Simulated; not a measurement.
# Trilayer T-CdCl2 in a field along the normal: induced dipole (PBEsol)

A gate puts a field across trilayer T-CdCl2. How large is the induced dipole, and what happens to the gap?

All values are computed: unnamed code, PBEsol, plane waves, no spin–orbit coupling; sawtooth field with a dipole correction, atoms held at their zero-field places, cell area 12.84 Å². The field is the one in the vacuum. Energy changes count from the zero-field run.

| field (V/Å) | dipole (e·Å) | energy change (meV) | gap on the path (eV) |
| --- | --- | --- | --- |
| 0.05 | 0.041 | -1.0 | 3.52 |
| 0.1 | 0.083 | -4.1 | 3.46 |
| 0.2 | ? | ? | ? |
| 0.3 | 0.248 | -37.2 | 2.90 |
| 0.4 | 0.331 | -66.1 | 2.57 |

**Fit.** A least-squares line through the shown values, as rounded, is dipole = 0.000 + 0.828 × field (V/Å); it misses them by 0.000 e·Å at most. The fit misses the rows by 0.000 e·Å on average, and their plain mean by 0.114 e·Å, so the fit does better. The slope is the electronic polarisability of the cell, α = 0.828 e·Å²/V. It also sets the energy, −αF²/2 for a sheet without a dipole of its own: -66.2 meV at 0.4 V/Å. From the weakest to the strongest field the gap on the path changes by -0.95 eV, since the field shifts the levels of one sheet against the other.

**The withheld row.** The prediction is 0.000 + 0.828 × (0.2) = 0.166 e·Å. The run gave dipole 0.165 e·Å, energy change -16.5 meV, gap on the path 3.20 eV. The miss in dipole is -0.001 e·Å, two units of the last digit or less. The mean of the shown rows would have missed by -0.011 e·Å.

Ions don't move, so the lattice part of the screening is missing; semilocal functionals overestimate polarisabilities somewhat.

Wall times in the study that this comes from, which may hold more runs than are used here (CdCl2, 9 atoms, cutoff 420 eV), all on 4 threads of Arm Neoverse V2, shared host:

| run | level | k-mesh | runs | wall time |
| --- | --- | --- | --- | --- |
| relaxation of atoms | PBEsol+D3(BJ) | 6×6×1 | 1 | 7.2 s |
| SCF, states at listed k-points and DOS | PBEsol | 12×12×1 | 1 | 19 s |
| SCF and bands | PBEsol | 12×12×1 | 5 | 41 to 45 s each |
